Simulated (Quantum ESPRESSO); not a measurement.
# Cr3Te4: parallel and opposed starts

Does Cr3Te4 prefer parallel or opposed moments?

Program: Quantum ESPRESSO 7.5. Level of theory: LDA; plane waves with GBRV 1.5 LDA potentials, no spin-orbit coupling. Results are calculated unless marked as measured.

Most raw output is cut from this account.

## Step 1: The structure

It takes space group C2/m (No. 12, monoclinic). Conventional cell: a = 14.252 Å, b = 4.003 Å, c = 6.984 Å, α = 90.00°, β = 118.07°, γ = 90.00°. Nearest to Cr lie 6 Te at 2.80 to 2.83 Å. Nearest to Cr lie 6 Te at 2.72 to 2.85 Å. Te has 5 Cr at 2.81 to 2.85 Å nearest. Nearest to Te lie 4 Cr at 2.72 to 2.80 Å. Farther neighbours and most contacts between anions are not listed.

Coordinates:

```cif
data_structure
_symmetry_space_group_name_H-M 'P 1'
_symmetry_Int_Tables_number 1
_cell_length_a 7.4016
_cell_length_b 7.4016
_cell_length_c 6.9840
_cell_angle_alpha 116.934
_cell_angle_beta 116.934
_cell_angle_gamma 31.375
_cell_volume 175.77
loop_
_atom_site_label
_atom_site_type_symbol
_atom_site_fract_x
_atom_site_fract_y
_atom_site_fract_z
_atom_site_occupancy
Cr1 Cr 0.00000 0.00000 0.00000 1
Cr2 Cr 0.74067 0.74067 0.72285 1
Cr3 Cr 0.25933 0.25933 0.27715 1
Te4 Te 0.63333 0.63333 0.97337 1
Te5 Te 0.36667 0.36667 0.02663 1
Te6 Te 0.87739 0.87739 0.54784 1
Te7 Te 0.12261 0.12261 0.45216 1
```

The cell comes from Materials Project 2023-11-01, a database of computed structures, and need not be the stable phase.

## Step 2: Run 1, typed as ferro +++

The signs are those of the starting moments on the seeded atoms, the atoms that are given a moment.

File pw.in:

```
&CONTROL
  calculation = 'scf'
  prefix = 'pwscf'
  outdir = './tmp'
  pseudo_dir = './pseudo'
  disk_io = 'nowf'
/
&SYSTEM
  ibrav = 0
  celldm(1) = 8
  nat = 7
  ntyp = 2
  ecutwfc = 40
  ecutrho = 280
  nbnd = 49
  occupations = 'smearing'
  smearing = 'fd'
  degauss = 0.00367493
  nspin = 2
  starting_magnetization(1) = 0.2143
  starting_magnetization(2) = 0
/
&ELECTRONS
  conv_thr = 1.4d-08
  electron_maxstep = 150
  mixing_beta = 0.3
/
ATOMIC_SPECIES
Cr     51.9961 cr_lda_v1.5.uspp.F.UPF
Te    127.6000 te_lda_v1.uspp.F.UPF
CELL_PARAMETERS alat
   1.6832492465851   -0.4727373927783    0.0000000000000
   1.6832492465851    0.4727373927783    0.0000000000000
  -0.7761745805561    0.0000000000000    1.4557316848981
ATOMIC_POSITIONS crystal
Cr      0.0000000000    0.0000000000    0.0000000000
Cr      0.7406675000    0.7406675000    0.7228504200
Cr      0.2593325000    0.2593325000    0.2771495800
Te      0.6333312700    0.6333312700    0.9733652000
Te      0.3666687300    0.3666687300    0.0266348000
Te      0.8773875200    0.8773875200    0.5478417500
Te      0.1226124800    0.1226124800    0.4521582500
K_POINTS automatic
6 6 6 0 0 0
```

Run with:

```
> OMP_NUM_THREADS=1 mpirun -n 4 pw.x -nk 4 -in pw.in > pw.out
```

The job ended after 6 min (4 MPI ranks of Arm Neoverse V1, shared host; peak memory 1.1 GiB; 24 min of CPU time).

Spin moment in the atom's sphere by atom:

| atom | spin moment in the atom's sphere (μB) |
| --- | --- |
| Cr1 | 3.29 |
| Cr2 | 3.16 |
| Cr3 | 3.16 |
| Te4 | -0.10 |
| Te5 | -0.10 |
| Te6 | -0.13 |
| Te7 | -0.13 |

Numbers from this step:

```yaml
smearing_term_ts: 0.02329 eV
magnetization: 9.934 μB
absolute_magnetization: 11.25 μB
final_state: ferromagnetic
```

Spin density in the ac plane of the conventional cell at fractional y = 0.000, with atoms of Cr and Te within 0.2 Å of it.

Ten even steps from '0' (0.0 e/Å³) to '9' (3.8 e/Å³), each cell a mean:
```
8200000000000000000000000000000000000038
2000000000000000000000000000000000000012
0000000000000000000000000000001000000000
0000000000000000000000000000024200000000
0000000000000000000000000000169400000000
0000000000000000000000000001595100000000
0000000000000000000000000001351000000000
0000000000000000000000000000110000000000
0000000000000000000000000000000000000000
0000000000000000000000000000000000000000
0000000000000000000000000000000000000000
0000000000121000000000000000000000000000
0000000001673000000000000000000000000000
0000000015971000000000000000000000000000
0000000026710000000000000000000000000000
0000000012100000000000000000000000000000
1100000000000000000000000000000000000000
5410000000000000000000000000000000000002
9610000000000000000000000000000000000028
```
Columns run along a (14.3 Å), rows up along c (7.0 Å), edges of the conventional cell, whose origin can differ from the input's. Atoms in or near the plane, at fractional coordinates: Cr at (0.00, 0.00), Cr at (0.74, 0.72), Cr at (0.26, 0.28), Te at (0.63, 0.97), Te at (0.37, 0.03), Te at (0.88, 0.55), Te at (0.12, 0.45).

Valence density in the ac plane of the conventional cell at fractional y = 0.000, with atoms of Cr and Te within 0.2 Å of it. It is the smooth field of the valence electrons, not physical close to the nuclei.

Ten steps, logarithmic in the rise over the least value, from '0' (0 e/Å³) to '9' (13 e/Å³), each cell a mean:
```
9731100000123222321112331223221111111489
6311000001123333210012322223211211111368
2100000001122222100012333332234431111233
1000000001112111000011223222378742112222
1000000001111000000001111113799842122221
1000001111100000000000001125999632233322
1000122221100000000000000125886323322332
0011233321100000000000000123443223221331
0112322322100010000000000112211232222321
0123222322111111000000000111111232123210
1232122322232210000000000000001233332110
1232223323565310000000000000001223221000
1233333236997310000000000000001122110000
1233322259896211111000000000011111000000
1222211369973222221100000011111000000000
2222111256632233332100001122211000000001
5542111223222332232100012233321000000013
9852111111123321232111123223321000001137
9952111101123222232111232212321000111269
```
Columns run along a (14.3 Å), rows up along c (7.0 Å), edges of the conventional cell, whose origin can differ from the input's. Atoms in or near the plane, at fractional coordinates: Cr at (0.00, 0.00), Cr at (0.74, 0.72), Cr at (0.26, 0.28), Te at (0.63, 0.97), Te at (0.37, 0.03), Te at (0.88, 0.55), Te at (0.12, 0.45).

## Step 3: Run 2 (ferri +−−)

Changes to pw.in since step 2:

```diff
@@ -11,6 +11,6 @@
   nat = 7
-  ntyp = 2
+  ntyp = 3
   ecutwfc = 40
   ecutrho = 280
-  nbnd = 49
+  nbnd = 46
   occupations = 'smearing'
@@ -20,3 +20,4 @@
   starting_magnetization(1) = 0.2143
-  starting_magnetization(2) = 0
+  starting_magnetization(2) = -0.2143
+  starting_magnetization(3) = 0
 /
@@ -28,3 +29,4 @@
 ATOMIC_SPECIES
-Cr     51.9961 cr_lda_v1.5.uspp.F.UPF
+Cr1    51.9961 cr_lda_v1.5.uspp.F.UPF
+Cr2    51.9961 cr_lda_v1.5.uspp.F.UPF
 Te    127.6000 te_lda_v1.uspp.F.UPF
@@ -35,5 +37,5 @@
 ATOMIC_POSITIONS crystal
-Cr      0.0000000000    0.0000000000    0.0000000000
-Cr      0.7406675000    0.7406675000    0.7228504200
-Cr      0.2593325000    0.2593325000    0.2771495800
+Cr1     0.0000000000    0.0000000000    0.0000000000
+Cr2     0.7406675000    0.7406675000    0.7228504200
+Cr2     0.2593325000    0.2593325000    0.2771495800
 Te      0.6333312700    0.6333312700    0.9733652000
```

Wall time 5.4 min (4 MPI ranks); peak memory 1.3 GiB.

Spin moment in the atom's sphere by atom:

| atom | spin moment in the atom's sphere (μB) |
| --- | --- |
| Cr1 | 3.12 |
| Cr2 | -2.97 |
| Cr3 | -2.97 |
| Te4 | 0.02 |
| Te5 | 0.02 |
| Te6 | 0.08 |
| Te7 | 0.08 |

This step gave:

```
smearing term TS       : 0.04375 eV
magnetization          : -2.771 μB
absolute magnetization : 10.37 μB
final state            : ferrimagnetic
```

Spin density in the ac plane of the conventional cell at fractional y = 0.000, with atoms of Cr and Te within 0.2 Å of it.

Values in e/Å³, 10 rows by 16 columns, each cell a mean:
```
 1.1  0.0  0.0  0.0  0.0  0.0  0.0  0.0  0.0  0.0  0.0  0.0 -0.1  0.0  0.1  1.2
 0.1  0.0  0.0  0.0  0.0  0.0  0.0  0.0  0.0  0.0  0.0 -0.2 -0.6 -0.1  0.0  0.1
 0.0  0.0  0.0  0.0  0.0  0.0  0.0  0.0  0.0  0.0  0.0 -1.6 -1.7 -0.1  0.0  0.0
 0.0  0.0  0.0  0.0  0.0  0.0  0.0  0.0  0.0  0.0 -0.1 -1.3 -0.3  0.0  0.0  0.0
 0.0  0.0  0.0  0.0  0.0  0.0  0.0  0.0  0.0  0.0  0.0 -0.1  0.0  0.0  0.0  0.0
 0.0  0.0  0.0  0.0 -0.2 -0.1  0.0  0.0  0.0  0.0  0.0  0.0  0.0  0.0  0.0  0.0
 0.0  0.0  0.0 -0.2 -1.9 -0.2  0.0  0.0  0.0  0.0  0.0  0.0  0.0  0.0  0.0  0.0
 0.0  0.0  0.0 -1.2 -1.7 -0.1  0.0  0.0  0.0  0.0  0.0  0.0  0.0  0.0  0.0  0.0
 0.2  0.1  0.0 -0.3 -0.2  0.0  0.0  0.0  0.0  0.0  0.0  0.0  0.0  0.0  0.0  0.1
 2.0  0.1  0.0  0.0  0.0  0.0  0.0  0.0  0.0  0.0  0.0  0.0  0.0  0.0  0.0  1.1
```
Columns run along a (14.3 Å), rows up along c (7.0 Å), edges of the conventional cell, whose origin can differ from the input's. Atoms in or near the plane, at fractional coordinates: Cr at (0.00, 0.00), Cr at (0.74, 0.72), Cr at (0.26, 0.28), Te at (0.63, 0.97), Te at (0.37, 0.03), Te at (0.88, 0.55), Te at (0.12, 0.45).

Valence density in the ac plane of the conventional cell at fractional y = 0.000, with atoms of Cr and Te within 0.2 Å of it. It is the smooth field of the valence electrons, not physical close to the nuclei.

Ten steps, logarithmic in the rise over the least value, from '0' (0 e/Å³) to '9' (13 e/Å³), each cell a mean:
```
9731100000123222321112331223221111111489
6311000001123333211012322233211211111368
2100000001122222100012333332234431111233
1000000001112111000011223222378742112222
1000000001111000000001111113799842222221
1000011111100000000000001125999632233332
1000122221100000000000000125886323322332
0011233321100000000000000123443233221331
0112322322100010000000000112211232222321
0123222322111111000000000111111232123210
1232122322233210000000000000001233332210
1232223323565310000000000000001223221000
1233333236997310000000000000001122110000
1233322259896211111000000000011111000000
1222211369973222221100000011111000000001
2222111256632233332100001122211000000001
5542111223222332232100012233321000000113
9852111111123321232111123223321000001137
9952111101123222232111232212321000111269
```
Columns run along a (14.3 Å), rows up along c (7.0 Å), edges of the conventional cell, whose origin can differ from the input's. Atoms in or near the plane, at fractional coordinates: Cr at (0.00, 0.00), Cr at (0.74, 0.72), Cr at (0.26, 0.28), Te at (0.63, 0.97), Te at (0.37, 0.03), Te at (0.88, 0.55), Te at (0.12, 0.45).

## Step 4: Start 3: ferri ++−

Changes to pw.in since step 3:

```diff
@@ -38,3 +38,3 @@
 Cr1     0.0000000000    0.0000000000    0.0000000000
-Cr2     0.7406675000    0.7406675000    0.7228504200
+Cr1     0.7406675000    0.7406675000    0.7228504200
 Cr2     0.2593325000    0.2593325000    0.2771495800
```

Run time: 6.6 min. Hardware: 4 MPI ranks; peak memory 1.2 GiB.

Spin moment in the atom's sphere by atom:

| atom | spin moment in the atom's sphere (μB) |
| --- | --- |
| Cr1 | 3.23 |
| Cr2 | 3.09 |
| Cr3 | -2.78 |
| Te4 | -0.02 |
| Te5 | -0.06 |
| Te6 | 0.01 |
| Te7 | -0.05 |

This step gave:

* smearing term TS: 0.03308 eV
* magnetization: 3.775 μB
* absolute magnetization: 10.44 μB
* final state: ferrimagnetic

## Step 5: Energies of the orders

An order is kept where moments of 0.15 μB or more survive with the typed signs; meshes match where a doubled cell samples the same k points as the first cell.

Ferrimagnetic means that a moment over 0.15 μB on a transition or rare-earth metal, induced ones included, opposes the net moment. Orders:

| start | final state | typed order kept | energy over the lowest (meV a seeded atom) | largest site moment (μB) | net moment (μB a cell of the first run) | mesh matched | CPU time (s) |
| --- | --- | --- | --- | --- | --- | --- | --- |
| ferro +++ | ferromagnetic | yes | 0 | 3.29 | 9.934 | yes | 1447 |
| ferri +-- | ferrimagnetic | yes | 77.02 | 3.119 | 2.771 | yes | 1293 |
| ferri ++- | ferrimagnetic | yes | 72.52 | 3.235 | 3.775 | yes | 1579 |

## Step 6: Couplings from the energies

E = −Σ J e·e over ordered pairs of unit vectors, so each pair counts twice. As many shells are taken as there are differences of energy, so the couplings are solved for and no residual tests the model; further shells are folded in, and shells whose pairs keep their relative signs in all orders cancel and are not probed. Couplings from the energies:

| pair | distance (Å) | neighbours an atom | J (meV) |
| --- | --- | --- | --- |
| Cr-Cr | 3.267 | 1.333 | 28.88 |
| Cr-Cr | 3.814 | 1.333 | 12.76 |

## Step 7: The lowest state again, with its states saved

File pw.in:

```
&CONTROL
  calculation = 'scf'
  prefix = 'pwscf'
  outdir = './tmp'
  pseudo_dir = './pseudo'
  disk_io = 'low'
/
&SYSTEM
  ibrav = 0
  celldm(1) = 8
  nat = 7
  ntyp = 2
  ecutwfc = 40
  ecutrho = 280
  nbnd = 53
  occupations = 'smearing'
  smearing = 'fd'
  degauss = 0.00367493
  nspin = 2
  starting_magnetization(1) = 0.2143
  starting_magnetization(2) = 0
/
&ELECTRONS
  conv_thr = 1.4d-08
  electron_maxstep = 150
  mixing_beta = 0.3
/
ATOMIC_SPECIES
Cr     51.9961 cr_lda_v1.5.uspp.F.UPF
Te    127.6000 te_lda_v1.uspp.F.UPF
CELL_PARAMETERS alat
   1.6832492465851   -0.4727373927783    0.0000000000000
   1.6832492465851    0.4727373927783    0.0000000000000
  -0.7761745805561    0.0000000000000    1.4557316848981
ATOMIC_POSITIONS crystal
Cr      0.0000000000    0.0000000000    0.0000000000
Cr      0.7406675000    0.7406675000    0.7228504200
Cr      0.2593325000    0.2593325000    0.2771495800
Te      0.6333312700    0.6333312700    0.9733652000
Te      0.3666687300    0.3666687300    0.0266348000
Te      0.8773875200    0.8773875200    0.5478417500
Te      0.1226124800    0.1226124800    0.4521582500
K_POINTS automatic
6 6 6 0 0 0
```

Run time: 6 min. Hardware: 4 MPI ranks; peak memory 1.2 GiB.

Read from the output:

```yaml
smearing_term_ts: 0.02329 eV
magnetization: 9.934 μB
absolute_magnetization: 11.25 μB
final_state: ferromagnetic
largest_moment: 3.290 μB
```

## Step 8: Löwdin moments

projwfc.x projects the saved states on orthogonalised atomic orbitals of the pseudopotential files.

Run time: 4 s. Hardware: 4 MPI ranks; peak memory 0.37 GiB.

| atom | moment in the sphere (μB) | Löwdin moment (μB) | Löwdin charge (e) |
| --- | --- | --- | --- |
| Cr1 | 3.290 | 3.659 | 13.174 |
| Cr2 | 3.159 | 3.513 | 13.176 |
| Cr3 | 3.159 | 3.513 | 13.176 |
| Te4 | -0.100 | -0.219 | 6.491 |
| Te5 | -0.100 | -0.219 | 6.491 |
| Te6 | -0.132 | -0.288 | 6.412 |
| Te7 | -0.132 | -0.288 | 6.412 |

## Step 9: Results

| Property | Result |
| --- | --- |
| lowest state found | ferromagnetic (from ferro +++) |
| largest site moment | 3.29 μB |
| next state with moments | ferrimagnetic, 72.5 meV a seeded atom higher |
| J of the weightiest shell (Cr-Cr, 3.27 Å; E = −Σ J e·e, ordered pairs) | 28.9 meV |

In words: The largest moment changes by 5.2 % between the kept orders, a modest change. The largest moment reads 3.29 μB in the sphere and 3.66 μB by Löwdin projection; a site moment hangs on how space is shared out. Only these 3 starts were compared; other wavevectors, canted and longer-period orders were not.

[Logs and program files are shortened in this print: banners, set-up blocks, solver, clock and traceback lines can be left out without a mark of their own.]

[Logs are printed without paths, hosts, clocks, repeated set-up lines and the standing remarks that a program may print on its own settings, such as how far it seeks lower states.]

[Hosts, paths, dates, database ids (printed as entryN), source tags and the programs' standing remarks are cut or masked in the printed files.]

[Where a cell is said to come from a database of computed structures, the database is the Materials Project.]
